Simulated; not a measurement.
# hypothetical GdOsN2: parallel and opposed starts, part 2 of 2

A self-consistent run ends on one state, which hangs on the start. Several orders of hypothetical GdOsN2 are therefore started and their energies compared.

Plane-wave spin-polarised DFT; first run at PBE with U = 6 eV on Gd f and U = 1.5 eV on Os d; each input names its own settings.

So far, largest site moment (μB): step 4 (start 1: ferro ++) 6.97.

## 5. Start 2: antiferro q=(0,1/2,1/2) +−+−

Level of this step: PBE with U = 6 eV on Gd f and U = 1.5 eV on Os d; plane-wave spin-polarised DFT, collinear, default PAW files, self-consistent single point.

Wavevectors q are in fractions of the reciprocal vectors of the first cell as typed.

Opposed moments come next; the k mesh has the same density, so that energies compare.

The shells start from the occupation matrices of the lowest run so far, in the hope that the orders share one orbital state.

This order needs a doubled cell of 8 atoms.

The input, input.yaml:

```yaml
crystal:
  lattice:
    - [4.03500148, 0.0, 0.0]
    - [0.0, 4.0918334, 6.98178606]
    - [0.0, 0.0, 6.98178606]
  atoms:
    - { symbol: Gd, position: [0.0, 0.0, 0.05697884], spin: 7.0 }
    - { symbol: Gd, position: [0.0, 0.5, 0.05697884], spin: -7.0 }
    - { symbol: Os, position: [0.5, 0.0, 0.39139182], spin: 2.0 }
    - { symbol: Os, position: [0.5, 0.5, 0.39139182], spin: -2.0 }
    - { symbol: "N", position: [0.5, 0.829650785, 0.83866264] }
    - { symbol: "N", position: [0.5, 0.329650785, 0.83866264] }
    - { symbol: "N", position: [0.5, 0.170349215, 0.49796421] }
    - { symbol: "N", position: [0.5, 0.670349215, 0.49796421] }
magnetization:
  spin_polarized: true
kpoints:
  mp_grid: { grid: [8, 4, 8] }
hamiltonian:
  xc: pbe
  hubbard:
    occupation_matrices:
      a0_more:
        matrix:
          - [0.998, 0.0, 0.0, 0.0, 0.0, 0.0, 0.0]
          - [0.0, 0.998, 0.0, 0.0, 0.0, 0.0, 0.0]
          - [0.0, 0.0, 0.998, 0.0, 0.0, 0.0, 0.0]
          - [0.0, 0.0, 0.0, 0.998, 0.0, 0.0, 0.0]
          - [0.0, 0.0, 0.0, 0.0, 0.998, 0.0, 0.0]
          - [0.0, 0.0, 0.0, 0.0, 0.0, 0.998, 0.0]
          - [0.0, 0.0, 0.0, 0.0, 0.0, 0.0, 0.998]
      a0_less:
        matrix:
          - [0.0043, 0.0, 0.0, -0.0015, 0.0, 0.0, 0.0]
          - [0.0, 0.0053, 0.0, 0.0, 0.0, 0.0021, 0.0]
          - [0.0, 0.0, 0.0027, 0.0, 0.0, 0.0, -0.0022]
          - [-0.0015, 0.0, 0.0, 0.004, 0.0, 0.0, 0.0]
          - [0.0, 0.0, 0.0, 0.0, 0.0097, 0.0, 0.0]
          - [0.0, 0.0021, 0.0, 0.0, 0.0, 0.0056, 0.0]
          - [0.0, 0.0, -0.0022, 0.0, 0.0, 0.0, 0.0092]
      a1_more:
        matrix:
          - [0.7263, 0.0, 0.0, 0.0908, 0.0]
          - [0.0, 0.7476, 0.0, 0.0, 0.0]
          - [0.0, 0.0, 0.4394, 0.0, 0.0]
          - [0.0908, 0.0, 0.0, 0.7951, 0.0]
          - [0.0, 0.0, 0.0, 0.0, 0.7978]
      a1_less:
        matrix:
          - [0.7089, 0.0, 0.0, 0.0963, 0.0]
          - [0.0, 0.7021, 0.0, 0.0, 0.0]
          - [0.0, 0.0, 0.4388, 0.0, 0.0]
          - [0.0963, 0.0, 0.0, 0.7658, 0.0]
          - [0.0, 0.0, 0.0, 0.0, 0.7832]
    sites:
      - { site: 0, l: f, u_eff: 6.0, starting_ns: [{ spin: up, occupation_matrix: a0_more }, { spin: down, occupation_matrix: a0_less }] }
      - { site: 1, l: f, u_eff: 6.0, starting_ns: [{ spin: up, occupation_matrix: a0_less }, { spin: down, occupation_matrix: a0_more }] }
      - { site: 2, l: d, u_eff: 1.5, starting_ns: [{ spin: up, occupation_matrix: a1_more }, { spin: down, occupation_matrix: a1_less }] }
      - { site: 3, l: d, u_eff: 1.5, starting_ns: [{ spin: up, occupation_matrix: a1_less }, { spin: down, occupation_matrix: a1_more }] }
scf:
  occupations: { method: fermi_dirac, width: 0.1 }
  lower_state_search: "off"
checkpoint:
  write: ground.run
  compress: false
  write_wavefunctions: false
  write_every: 100000
```

On the command line:

```bash
dft run input.yaml --threads 2 --pin off --max-ram 5120MiB --backend cpu --events-out ev --progress --plain --runs-dir out
```

Numbers of over 12 decimals in the logs are rounded to 6 here.

What it wrote:

```text
[...]
Crystal: 8 atoms, lattice volume = 115.273 Å³
Basis set: ecut = 420 eV, 2271 PW (Γ)
Bands: 64, of which v1, the nominal top of the filled ones, is band 44 counted from 1 (43 counted from 0)
Symmetry: 4 space group operations
[...]
k-points: 65 of 256 (time reversal used)
[...]
Starting moments: Σ|m| = 18 μB on 4 of 8 sites
Starting magnetic order: antiferromagnet; a translation exchanges its spin sublattices: spin-degenerate at every k-point
[...]
SCF iter   1: F=—  HF=-42969.978273 eV  |F-HF|=—  |Δ(HF+E_count)|=         —  Δρ=7.82e-2 (↑7.82e-2 ↓7.82e-2)  dr2=3.52e1  dr2_m=2.31e0  M=0.000 μB ∫|m|=14.524 μB  β_m=0.30  ethr=3.10e-3  ⟨swp⟩=5.5  Hψ=14426  notcnv=0  defer=92
[...]
SCF iter  15: F=-42966.688557 eV  HF=-42966.688557 eV  |F-HF|=1.85e-8  |Δ(HF+E_count)|=   2.08e-7  Δρ=4.23e-6 (↑4.23e-6 ↓4.23e-6)  dr2=6.74e-8  dr2_m=8.29e-9  M=0.000 μB ∫|m|=14.422 μB  ethr=1.14e-10  ⟨swp⟩=2.0  Hψ=10789  notcnv=0
SCF 1 converged in 15 iterations: F = -42966.688557 eV  dr2 = 6.74e-8
[...]
SCF converged after 15 iterations
Magnetization: 0.0000 μB (44.0000 up, 44.0000 down)
Absolute magnetization: 14.4246 μB (∫|ρ↑−ρ↓|, with the PAW one-centre terms)
[...]
Per-site moments (μB) at R_I (Å): [(6.957092, 1.051187), (-6.957092, 1.051187), (0.018698, 0.847778), (-0.018698, 0.847778), (0.0077716, 0.575059), (-0.0077716, 0.575059), (0.0077716, 0.575059), (-0.0077716, 0.575059)]
Free energy (F): -42966.688557 eV
[...]
Internal energy: -42966.593772 eV  (E = F + TS)
E sigma→0 (E₀):  -42966.641164 eV
Entropy (-TS):   -0.094785 eV (-11.848 meV/atom)
Fermi energy:    16.106356 eV
[...]
--- Specified on-site occupations, and those of the state reported ---
  electrons in the specified blocks: 27.8636 specified, 27.8824 found
  site 3 (l=d) ↓: largest change of an orbital's occupation 0.0305; electrons 3.5062 specified, 3.4653 found; spectral distance 0.0338
  site 2 (l=d) ↑: largest change of an orbital's occupation 0.0305; electrons 3.5062 specified, 3.4653 found; spectral distance 0.0338
[...]
site 0 (l=f) ↑: largest change of an orbital's occupation 0.0018; electrons 6.9860 specified, 6.9959 found; spectral distance 0.0038
  site 1 (l=f) ↓: largest change of an orbital's occupation 0.0018; electrons 6.9860 specified, 6.9959 found; spectral distance 0.0038
[...]
Occupation matrices written to <dir>
```

The job ended after 45 s (2 threads of Arm Neoverse V1, shared host; peak memory 0.97 GiB).

Site moment by atom:

```csv
atom,site moment (μB)
Gd1,6.96
Gd2,-6.96
Os3,0.02
Os4,-0.02
N5,0.01
N6,-0.01
N7,0.01
N8,-0.01
```

The run ends antiferromagnetic, with moments up to 6.96 μB; some typed moments fell under 0.15 μB, 1.50 meV an atom above the first run in free energy.

## 6. Order 3, typed as antiferro q=(1/2,1/2,1/2) +−+−

The density is converged from the given moments; the state reached depends on that start.

To compare like with like, the orbital state of the lowest run so far is carried over.

This order needs a doubled cell of 8 atoms.

This run holds the same structure in another cell (a 4.035 → 8.070 Å, b 8.092 → 5.714 Å, c 6.982 → 5.714 Å, α 30.4 → 42.0°, β 90.0 → 45.1°, γ 90.0 → 45.1°).

input.yaml, the sections that differ from step 5:

```yaml
crystal:
  lattice:
    - [8.07000296, 0.0, 0.0]
    - [4.03500148, 2.0459167, 3.49089303]
    - [4.03500148, -2.0459167, 3.49089303]
  atoms:
    - { symbol: Gd, position: [0.94302116, 0.05697884, 0.05697884], spin: 7.0 }
    - { symbol: Gd, position: [0.44302116, 0.05697884, 0.05697884], spin: -7.0 }
    - { symbol: Os, position: [0.85860818, 0.39139182, 0.39139182], spin: 2.0 }
    - { symbol: Os, position: [0.35860818, 0.39139182, 0.39139182], spin: -2.0 }
    - { symbol: "N", position: [0.581686575, 0.49796421, 0.83866264] }
    - { symbol: "N", position: [0.081686575, 0.49796421, 0.83866264] }
    - { symbol: "N", position: [0.581686575, 0.83866264, 0.49796421] }
    - { symbol: "N", position: [0.081686575, 0.83866264, 0.49796421] }
kpoints:
  mp_grid: { grid: [4, 8, 8] }
# magnetization, hamiltonian, scf, checkpoint: as in step 5
```

What it wrote:

```text
[...]
Crystal: 8 atoms, lattice volume = 115.273 Å³
Basis set: ecut = 420 eV, 2281 PW (Γ)
Bands: 64, of which v1, the nominal top of the filled ones, is band 44 counted from 1 (43 counted from 0)
Symmetry: 2 space group operations
[...]
k-points: 78 of 256 (time reversal used)
[...]
Starting moments: Σ|m| = 18 μB on 4 of 8 sites
[...]
Free energy (F): -42966.694964 eV
[...]
Internal energy: -42966.599283 eV  (E = F + TS)
E sigma→0 (E₀):  -42966.647124 eV
Entropy (-TS):   -0.095681 eV (-11.960 meV/atom)
Fermi energy:    16.102954 eV
[...]
--- Specified on-site occupations, and those of the state reported ---
  electrons in the specified blocks: 27.8636 specified, 27.8815 found
[...]
Occupation matrices written to <dir>
[key lines of the parts left out:]
SCF converged after 15 iterations
Magnetization: 0.0000 μB (44.0000 up, 44.0000 down)
```

Wall time 54 s (2 threads); peak memory 1.1 GiB; 1.8 min of CPU time.

Site moment by atom:

```csv
atom,site moment (μB)
Gd1,6.96
Gd2,-6.96
Os3,0.00
Os4,0.00
N5,0.00
N6,0.00
N7,0.00
N8,0.00
```

The run ends antiferromagnetic, with moments up to 6.96 μB; some typed moments fell under 0.15 μB, 0.695 meV an atom above the first run in free energy.

## 7. Start 4: antiferro q=(0,0,1/2) +−+−

The shells start from the occupation matrices of the lowest run so far, in the hope that the orders share one orbital state.

The cell is doubled to 8 atoms to hold this order.

This run holds the same structure in another cell (a 8.070 → 4.035 Å, b 5.714 → 4.046 Å, c 5.714 → 8.092 Å, α 42.0 → 60.7°, β 45.1 → 90.0°, γ 45.1 → 90.0°).

input.yaml, the sections that differ from step 6:

```yaml
crystal:
  lattice:
    - [4.03500148, 0.0, 0.0]
    - [0.0, 2.0459167, 3.49089303]
    - [0.0, -4.0918334, 6.98178606]
  atoms:
    - { symbol: Gd, position: [0.0, 0.05697884, 0.02848942], spin: 7.0 }
    - { symbol: Gd, position: [0.0, 0.05697884, 0.52848942], spin: -7.0 }
    - { symbol: Os, position: [0.5, 0.39139182, 0.19569591], spin: 2.0 }
    - { symbol: Os, position: [0.5, 0.39139182, 0.69569591], spin: -2.0 }
    - { symbol: "N", position: [0.5, 0.49796421, 0.41933132] }
    - { symbol: "N", position: [0.5, 0.49796421, 0.91933132] }
    - { symbol: "N", position: [0.5, 0.83866264, 0.248982105] }
    - { symbol: "N", position: [0.5, 0.83866264, 0.748982105] }
kpoints:
  mp_grid: { grid: [8, 8, 4] }
# magnetization, hamiltonian, scf, checkpoint: as in step 6
```

What it wrote:

```text
[...]
Crystal: 8 atoms, lattice volume = 115.273 Å³
Basis set: ecut = 420 eV, 2277 PW (Γ)
Bands: 64, of which v1, the nominal top of the filled ones, is band 44 counted from 1 (43 counted from 0)
Symmetry: 2 space group operations
[...]
k-points: 90 of 256 (time reversal used)
[...]
Starting moments: Σ|m| = 18 μB on 4 of 8 sites
[...]
Free energy (F): -42966.692918 eV
[...]
Internal energy: -42966.597131 eV  (E = F + TS)
E sigma→0 (E₀):  -42966.645024 eV
Entropy (-TS):   -0.095788 eV (-11.973 meV/atom)
Fermi energy:    16.105506 eV
[...]
--- Specified on-site occupations, and those of the state reported ---
  electrons in the specified blocks: 27.8636 specified, 27.8826 found
[...]
Occupation matrices written to <dir>
[key lines of the parts left out:]
SCF converged after 15 iterations
Magnetization: 0.0000 μB (44.0000 up, 44.0000 down)
```

Elapsed: 71 s, on 2 threads; peak memory 1.2 GiB; 2.3 min of CPU time.

The run ends antiferromagnetic, with moments up to 6.96 μB; some typed moments fell under 0.15 μB, 0.951 meV an atom above the first run in free energy.

## 8. The states side by side

Lowest of the starts tried; no proof of the ground state; magnetic atoms are those with over 0.25 μB in the lowest state with moments; «order kept» is no where a typed moment turned over or fell under 0.15 μB. Ranking, by row:

```csv
typed order,final state,order kept,energy over the lowest (meV an atom),energy (meV a magnetic atom),largest moment (μB),net moment (μB a cell),atoms
ferro ++,ferromagnetic,no,0,0,6.97,7.064,4
"antiferro q=(1/2,1/2,1/2) +-+-",antiferromagnetic,no,0.695,2.782,6.963,0,8
"antiferro q=(0,0,1/2) +-+-",antiferromagnetic,no,0.951,3.805,6.961,0,8
"antiferro q=(0,1/2,1/2) +-+-",antiferromagnetic,no,1.496,5.986,6.957,0,8
```

## 9. Outcome

| Quantity | Value |
| --- | --- |
| lowest state found | ferromagnetic (typed ferro ++) |
| largest site moment in that state | 6.97 μB |
| net moment a cell in that state | 7.06 μB |
| next state | antiferromagnetic, 2.78 meV a magnetic atom higher |

What this shows: Of the runs that finished, the ferromagnetic state from the start «ferro ++» lies lowest, with moments up to 6.97 μB, 2.8 meV a magnetic atom below the next, an antiferromagnetic state. Over both relaxations the volume changed by +10.7 %. The shortest Gd–Gd distance went from 3.74 to 4.04 Å.

To bear in mind: Only free energies at a smearing of 0.1 eV are compared; with states at the Fermi level the differences shift at zero width. Only the starts of this study were tried; further patterns, canted and longer-period orders are not in the ranking. The 4f shell is half filled, so it carries no orbital moment to first order.

[Logs and program files are shortened in this print: banners, set-up blocks, solver, clock and traceback lines can be left out without a mark of their own.]

[Logs are printed without paths, hosts, clocks, repeated set-up lines and the standing remarks that a program may print on its own settings, such as how far it seeks lower states.]

[Hosts, paths, dates, database ids (printed as entryN), source tags and the programs' standing remarks are cut or masked in the printed files.]

[Where a cell is said to come from a database of computed structures, the database is the Materials Project.]
